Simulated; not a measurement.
In doubt: masses and optical values from hybrid runs of this build are listed as unsure, which bears on the screening that GW takes from such a start.

Rows from a G0W0 calculation on Ta3N5 (Cmcm) (G0W0 on HSE06, plane waves, PAW; 4×4×2 mesh, 1024 empty bands, screening to 170 eV), in eV. Spin-orbit coupling is left out.

| row | k | band | start | Σx | Σc at the solution | Vxc |
| --- | --- | --- | --- | --- | --- | --- |
| A | (-0.500, -0.500, 0.000) | c2 | 14.260 | -13.046 | -4.622 | -17.743 |
| B | Γ | c2 | 14.126 | -13.224 | -4.579 | -17.893 |
| C | Γ | c1 | 13.826 | -12.840 | -4.684 | -17.596 |
| D | (-0.500, -0.500, 0.000) | c1 | 13.578 | -12.566 | -4.645 | -17.271 |
| E | (-0.500, -0.500, 0.000) | v1 | 11.000 | -21.534 | 2.493 | -19.165 |
| F | Γ | v1 | 11.350 | -21.549 | 2.286 | -19.381 |

Q: Work out each quasiparticle level and how far it moved.

The quasiparticle equation reads E = start + Σx + Σc(E) − Vxc.

```
row  E (eV)  shift (eV)
  A  14.335      +0.075
  B  14.216      +0.091
  C  13.899      +0.073
  D  13.638      +0.059
  E  11.123      +0.123
  F  11.467      +0.118
```

The gap over the computed points goes from 2.23 eV to 2.17 eV.

Limits: not at the basis limit; no spin-orbit coupling.

Run time: 6.8 min on 1 × NVIDIA H100 80GB HBM3 (shared by up to 6 runs) with 3 threads of AMD EPYC 7R13 (Zen 3), shared host (G0W0, HSE06, Ta3N5, 16 atoms, k-mesh 4×4×2, cutoff 420 eV, 1024 empty bands, screening cutoff 170 eV, contour deformation).

[Paths, hosts, dates, memory and timing lines, banners, echoed tables and standing remarks are left out of the program output.]

[Logs are printed without paths, hosts, clocks, repeated set-up lines and the standing remarks that a program may print on its own settings, such as how far it seeks lower states.]

[Runs of the session that timed out or met a known fault of the program may be left out.]

[Cells called generated may have been cut or substituted from an entry of the Crystallography Open Database or the Materials Project.]

[Hosts, paths, dates, database ids (printed as entryN), source tags and the programs' standing remarks are cut or masked in the printed files.]
